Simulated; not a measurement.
# P_Ga in GaN (P6_3mc), charge 0, part 2 of 2

Aim: the structure, spin and electronic states of P_Ga in GaN (P6_3mc) with charge 0. The model is a cell of 72 host atoms with 1 Ga taken out and 1 P put in.

Plane-wave PAW DFT, r2SCAN; relaxation and single points of a defect supercell.

So far: Set-up; Geometry, r2SCAN.

**2. Geometry, r2SCAN (continued)**

Level of this step: plane-wave PAW DFT, r2SCAN; relaxation of all atoms of a defect supercell; PAW set soft_1.

Step by step:

| step | energy less that of the first step (eV) | largest force component (eV/Å) |
| --- | --- | --- |
| 1 | 0.0000 | 1.5378 |
| 2 | -1.3069 | 0.9741 |
| 3 | -1.9918 | 0.4288 |
| 4 | -2.0417 | 0.7368 |
| 5 | -2.0974 | 0.5007 |
| 6 | -2.1414 | 0.6249 |
| 7 | -2.2370 | 0.7547 |
| 8 | -2.3899 | 1.4798 |
| 9 | -2.5680 | 0.8637 |
| 10 | -2.8237 | 0.4365 |
| 11 | -2.8760 | 0.3973 |
| 12 | -2.9178 | 0.1628 |
| 13 | -2.9216 | 0.0347 |
| 14 | -2.9175 | 0.0728 |
| 15 | -2.9219 | 0.0047 |

Relaxation step 14 was tried and not accepted.

The atoms that moved most (Å, from the sites as typed, ahead of the random displacement, the mean shift of all atoms taken out):

| atom | dx | dy | dz | length |
| --- | --- | --- | --- | --- |
| N40 | 0.004 | -0.002 | 0.813 | 0.813 |
| Ga38 | -0.002 | 0.002 | -0.287 | 0.287 |
| N43 | -0.006 | -0.175 | -0.093 | 0.199 |
| N11 | 0.146 | 0.090 | -0.096 | 0.197 |
| N35 | -0.148 | 0.086 | -0.094 | 0.195 |
| N36 | 0.005 | -0.003 | -0.154 | 0.155 |
| N47 | -0.005 | 0.122 | 0.080 | 0.146 |
| N15 | -0.108 | -0.057 | 0.080 | 0.146 |

The largest force component ends at 0.0047 eV/Å, within the tolerance of 0.02 eV/Å. The energy fell by 2.92 eV, counted from the randomly displaced start.

Neighbours of P34 at the end:

| atom | distance (Å) |
| --- | --- |
| N43 | 1.790 |
| N11 | 1.791 |
| N35 | 1.796 |
| N40 | 2.836 |
| Ga26 | 3.155 |
| Ga2 | 3.155 |
| Ga10 | 3.156 |
| Ga58 | 3.158 |
| Ga42 | 3.159 |
| Ga66 | 3.160 |
| Ga9 | 3.204 |
| Ga41 | 3.205 |
| Ga33 | 3.210 |

Among the bonds that opened: N40–P34 1.95 to 2.84 Å.

**3. Single point on the relaxed structure**

The relaxed structure is kept and the sampling changed to a 2×2×2 shifted mesh. This run also reports how far each state near the gap is spread.

The sampling is now a 2×2×2 shifted mesh.

q0.point/input.yaml reads:

```yaml
crystal:
  checkpoint: "../q0.relax.run"
  host: checkpoint
basis:
  ecutwfc: 500
  xc_grid: 2
hamiltonian:
  xc: r2scan
  pseudopotentials: { kind: paw, paw: { folder: soft_1 } }
kpoints:
  mp_grid: { grid: [2, 2, 2], shift: [0.5, 0.5, 0.5] }
scf:
  occupations: { method: fermi_dirac, width: 0.01 }
  max_iter: 80
output:
  forces: true
  eigenvalues: true
  charged_corrections:
    epsilon: [5.83, 5.83, 6.02]
    static_epsilon: [10.1, 10.1, 11.19]
    defect_position: [0.444444, 0.555556, 0.499553]
  eigenstates: { localisation: true }
  populations: true
  band_densities: [{ bands: [v1, v1] }, { bands: [c1, c1] }]
  write_density: true
  write_potential: true
  volumetric_format: npy
checkpoint:
  read: "../q0.relax.run"
  write: "../q0.point.run"
  compress: false
  write_wavefunctions: false
  write_every: 100000
```

Launch:

```bash
dft run input.yaml --threads 8 --pin off --max-ram 15073MiB --backend cpu --events-out ev --progress --plain --runs-dir out
```

Numbers of over 12 decimals in the logs are rounded to 6 here.

The program printed:

```text
[...]
crystal.checkpoint: the structure is that of <dir>, a `relax` run, at its step 15: its result, under r2scan at a charge of 0 e; 72 atoms read, 0 with a starting moment; crystal.structure_sha256 for this input is
[...]
Crystal: 72 atoms, lattice volume = 818.845 Å³
Basis set: ecut = 500 eV, 20899 PW (Γ), exchange–correlation on 144×144×160 points (8 copies of the dense FFT grid, shifted against one another)
Bands: 392, of which v1, the nominal top of the filled ones, is band 320 counted from 1 (319 counted from 0)
Symmetry: 1 space group operations
[...]
k-points: 4 of 8 (time reversal used)
[...]
Stability of the state it starts from, as read at its close in the unpolarized treatment: not read negative (Ritz values of 1 − χ₀K, real part plus size of imaginary part, from 0.98 to 1.3, by its mixing steps under no symmetry)
[...]
SCF iter   7: F=-147315.014769 eV  HF=-147315.014769 eV  |F-HF|=1.84e-8  |Δ(HF+E_count)|=  9.31e-10  Δρ=3.44e-6  dr2=7.50e-8  dr2_τ=9.94e-9  ethr=1.56e-11  ⟨swp⟩=9.2  Hψ=11614  notcnv=0
SCF 1 converged in 7 iterations: F = -147315.014769 eV  dr2 = 7.50e-8
[...]
SCF converged after 7 iterations
Free energy (F): -147315.014769 eV
[...]
Internal energy: -147315.014769 eV  (E = F + TS)
E sigma→0 (E₀):  -147315.014769 eV
Fermi energy:    11.783878 eV
[...]
--- Forces (eV/Å), atoms counted from 1 ---
  atom   1  Ga    -0.01171605    -0.00100726    -0.00126202
  atom   2  Ga     0.01027340    -0.00112077    -0.00379849
  [... 7 atoms left out ...]
  atom  10  Ga    -0.00832642    -0.00599648     0.00493479
  atom  11  N      0.06544835    -0.03560442     0.04247954
  [... 14 atoms left out ...]
  atom  26  Ga     0.00528550    -0.03704910     0.01000810
  [... 7 atoms left out ...]
  atom  34  P      0.00313815     0.00626018    -0.10331969
  atom  35  N     -0.09139477     0.04426177     0.02502383
  [... 4 atoms left out ...]
  atom  40  N     -0.05190252     0.03687129     0.12028529
  [... 2 atoms left out ...]
  atom  43  N      0.06097821    -0.02000494     0.03050831
  [... 14 atoms left out ...]
  atom  58  Ga     0.03350247     0.01186025     0.00863700
  [... 7 atoms left out ...]
  atom  66  Ga     0.00224763    -0.01593453    -0.00683793
  [... 6 atoms left out ...]
  max |Σ_I F_I| component: 5.13e-3 eV/Å
--- Band table (eV) ---
[...]
[... further k-points left out ...]
--- Löwdin populations: 72 sites ---
  site symbol       q [e]
     0     Ga     12.1474
     1     Ga     12.1551
  [... 7 atoms left out ...]
     9     Ga     12.1544
    10      N      5.7664
  [... 14 atoms left out ...]
    25     Ga     12.1547
  [... 7 atoms left out ...]
    33      P      4.0175
    34      N      5.7663
  [... 4 atoms left out ...]
    39      N      5.8570
  [... 2 atoms left out ...]
    42      N      5.7664
  [... 14 atoms left out ...]
    57     Ga     12.1545
  [... 7 atoms left out ...]
    65     Ga     12.1550
  [... 6 atoms left out ...]
  spilling = 0.001926 (of n_electrons = 640.000000)
--- Band densities, each state counted as filled ---
  window                                       electrons  max residual (eV)  cut levels
  bands: [v1, v1]                               2.000000             2.4e-9           0
  bands: [c1, c1]                               2.000000             4.6e-4           0
```

Wall time 97 s (8 threads of Arm Neoverse V2, shared host); peak memory 7.3 GiB.

Under r2SCAN at a 2×2×2 shifted mesh the largest force component on this structure is 0.12 eV/Å, so it isn't at rest in these settings.

States next to the filling edge at the first k-point, on the run's own zero (eigenstates.tsv). The participation number counts the atoms that a state is spread over, of 72; bands count from 0.

| spin | band | energy (eV) | occupation | participation | largest share on | share |
| --- | --- | --- | --- | --- | --- | --- |
| both | 314 | 8.866 | 2.00 | 41.3 | N15 | 0.05 |
| both | 315 | 8.944 | 2.00 | 35.5 | N23 | 0.06 |
| both | 316 | 9.033 | 2.00 | 28.6 | N40 | 0.10 |
| both | 317 | 9.257 | 2.00 | 20.1 | N39 | 0.13 |
| both | 318 | 9.361 | 2.00 | 19.8 | N40 | 0.14 |
| both | 319 | 10.930 | 2.00 | 6.0 | N40 | 0.31 |
| both | 320 | 13.189 | 0.00 | 57.0 | P34 | 0.04 |
| both | 321 | 13.745 | 0.00 | 44.3 | P34 | 0.07 |
| both | 322 | 13.879 | 0.00 | 27.7 | P34 | 0.13 |
| both | 323 | 14.182 | 0.00 | 48.8 | P34 | 0.06 |
| both | 324 | 14.236 | 0.00 | 58.3 | Ga26 | 0.03 |

Under r2SCAN at the first k-point of a 2×2×2 shifted mesh, the highest filled state is spread over 6 of 72 atoms, and the lowest empty one, 2.26 eV above it, is spread over 57 of 72 atoms.

Valence electrons by atom (Löwdin), nearest atoms first, with the excess over far atoms of the same element, which can also hold differences between inequivalent host sites (the log counts sites from 0):

| atom | distance from the centre (Å) | electrons | excess |
| --- | --- | --- | --- |
| P34 | 0.07 | 4.017 | - |
| N35 | 1.82 | 5.766 | -0.056 |
| N43 | 1.82 | 5.766 | -0.056 |
| N11 | 1.82 | 5.766 | -0.056 |
| N40 | 2.76 | 5.857 | 0.035 |
| Ga58 | 3.15 | 12.154 | 0.006 |
| Ga26 | 3.15 | 12.155 | 0.006 |
| Ga66 | 3.16 | 12.155 | 0.006 |

Smooth density of the highest filled band in the ac plane at fractional y = 0.556, through the centre, with atoms of Ga and N and P within 0.45 Å of it.

Ten steps, logarithmic in the rise over the least value, from '_' (0.00 × 1e-1 Å⁻³) to '@' (7.67 × 1e-1 Å⁻³), each cell a mean:
```
____________________..--==::__________________________
____________________..::--..__________________________
__________________..--==++==::________________________
__________________::++####**--..______________________
__________________..++%%@@##--________________________
__________________..--##%%++::________________________
________________..--++%%@@##==::______________________
__________________..--++++==::..______________________
____________________..::::....________________________
________________..--==****++==::______________________
________________..==**##%%##++--..____________________
__________________--++++++++==::______________________
______________....__..........__..____________________
________________......::::........____________________
____________________..........________________________
______________________________________________________
______________________________________________________
______________________....____________________________
______::..____________::::..__________..::..__________
____......____________..::..____________......________
____..______________..::--::______________..__________
______________________......__________________________
________________________..____________________________
______________________::--____________________________
```
Columns run along a (9.5 Å), rows up along c (10.4 Å). Atoms in or near the plane, at fractional coordinates: Ga at (0.11, 0.50), N at (0.11, 0.19), Ga at (0.11, 0.00), N at (0.11, 0.69), P at (0.44, 0.49), N at (0.44, 0.17), Ga at (0.44, 0.97), N at (0.44, 0.77), Ga at (0.78, 0.50), N at (0.78, 0.19), Ga at (0.78, 0.00), N at (0.78, 0.69).

Smooth density of the lowest empty band in the ac plane at fractional y = 0.556, through the centre, with atoms of Ga and N and P within 0.45 Å of it.

Ten even steps from '_' (-1.69 × 1e-2 Å⁻³) to '@' (3.54 × 1e-2 Å⁻³), each cell a mean:
```
------------------------------------------------------
------------------------------------------------------
------------------------------------------------------
------------------------------------------------------
----------------------==++==--------------------------
--------------------==++++==--------------------------
----++++==------------------------------==++==--------
--==%%%%++----------------------------==##@@**--------
--==++**==------------------------------++##++--------
--------------------========--------------------------
--------==----------==++++++==--------==----==--------
--==::__--==--------==========--------==..__--==------
--==--..====--------==++++++==--------==--::==--------
----======----------++%%@@##==----------======--------
----======----------++**##**==----------====----------
--------------------========--------------------------
------------------------------------------------------
------------------------------------------------------
--==##**==------------==++==------------++##++--------
--==****==----------==****++------------++##++--------
----====--------------======------------====----------
------------------------------------------------------
------------------------------------------------------
----::::----------------------------------::----------
```
Columns run along a (9.5 Å), rows up along c (10.4 Å). Atoms in or near the plane, at fractional coordinates: Ga at (0.11, 0.50), N at (0.11, 0.19), Ga at (0.11, 0.00), N at (0.11, 0.69), P at (0.44, 0.49), N at (0.44, 0.17), Ga at (0.44, 0.97), N at (0.44, 0.77), Ga at (0.78, 0.50), N at (0.78, 0.19), Ga at (0.78, 0.00), N at (0.78, 0.69).

Valence density in the ac plane at fractional y = 0.556, through the centre, with atoms of Ga and N and P within 0.45 Å of it. It is the smooth field of the valence electrons, not physical close to the nuclei.

Ten steps, logarithmic in the rise over the least value, from '0' (0 e/Å³) to '9' (34 e/Å³), each cell a mean:
```
137852111148962111136852111
112211111125641111112211111
000000000011210000000000011
000000000012221000000000000
000000000134432100000000000
112221111234542111112211111
134442111123432111134432111
134542100011110000134542100
123431000000000000123431000
012221000011110000012210000
014531000112221000024531000
138972101121111100148962100
137852111221012111137852111
112321122211112221112211111
000000111110001111000000010
000000000000000000000000000
000000000000000000000000000
112221111111111111112221111
134442111123432111134442111
134542101134542100134542100
123431000124432000123431000
012210000012221000012211000
024531000012210000024531000
148962100126741000148972100
```
Columns run along a (9.5 Å), rows up along c (10.4 Å). Atoms in or near the plane, at fractional coordinates: Ga at (0.11, 0.50), N at (0.11, 0.19), Ga at (0.11, 0.00), N at (0.11, 0.69), P at (0.44, 0.49), N at (0.44, 0.17), Ga at (0.44, 0.97), N at (0.44, 0.77), Ga at (0.78, 0.50), N at (0.78, 0.19), Ga at (0.78, 0.00), N at (0.78, 0.69).

**4. Summary of results**

```
charge                                                                 : 0
total moment                                                           : none, the run has no spin polarisation
energy gained in the first finished relaxation of this state as set up : 2.92 eV, from the randomly displaced start
largest displacement from the ideal sites                              : 0.81 Å
neighbours of P34                                                      : N 1.79, N 1.79, N 1.80, N 2.84, Ga 3.15, Ga 3.16, Ga 3.16, Ga 3.16, Ga 3.16, Ga 3.16, Ga 3.20, Ga 3.20, Ga 3.21 Å
move of P34 off its site                                               : 0.07 Å
highest filled state at the first k-point                              : spread over 6 of 72 atoms
lowest empty state at the first k-point                                : 2.26 eV above it, spread over 57 of 72 atoms
```

**Reading.** At charge 0 the cell relaxes by 2.92 eV from its start (a figure that depends in part on that start) in its first finished relaxation; after the last one (r2SCAN) atoms stand up to 0.81 Å from the ideal sites; at the first k-point the highest filled state is spread over 6 of 72 atoms and the lowest empty one lies 2.26 eV above it. place-levels (r2SCAN) holds charge 0 at 0 μB, and puts (+1/0) at 2.24 eV (no change of the lowest state) and (0/−1) at 3.58 eV (with band filling) above the valence top, with a gap of 2.35 eV. The energy fell by 2.922 eV from the randomly displaced start; against the sites as typed, N40 ends farthest off, by 0.81 Å, once the mean shift is taken out. Keep in mind: r2SCAN makes the gap too small and tends to spread out bound carriers; force components of up to 0.12 eV/Å remain in a run at the final settings.

[Logs are printed without paths, hosts, clocks, repeated set-up lines and the standing remarks that a program may print on its own settings, such as how far it seeks lower states.]

[Hosts, paths, dates, database ids (printed as entryN), source tags and the programs' standing remarks are cut or masked in the printed files.]

[A defect's name tells the site on which it was built; relaxed atoms can leave that site.]

[For some hosts the program warned that the k-mesh of the response run may be too coarse for force constants and the static dielectric constant; such warnings are not shown here.]
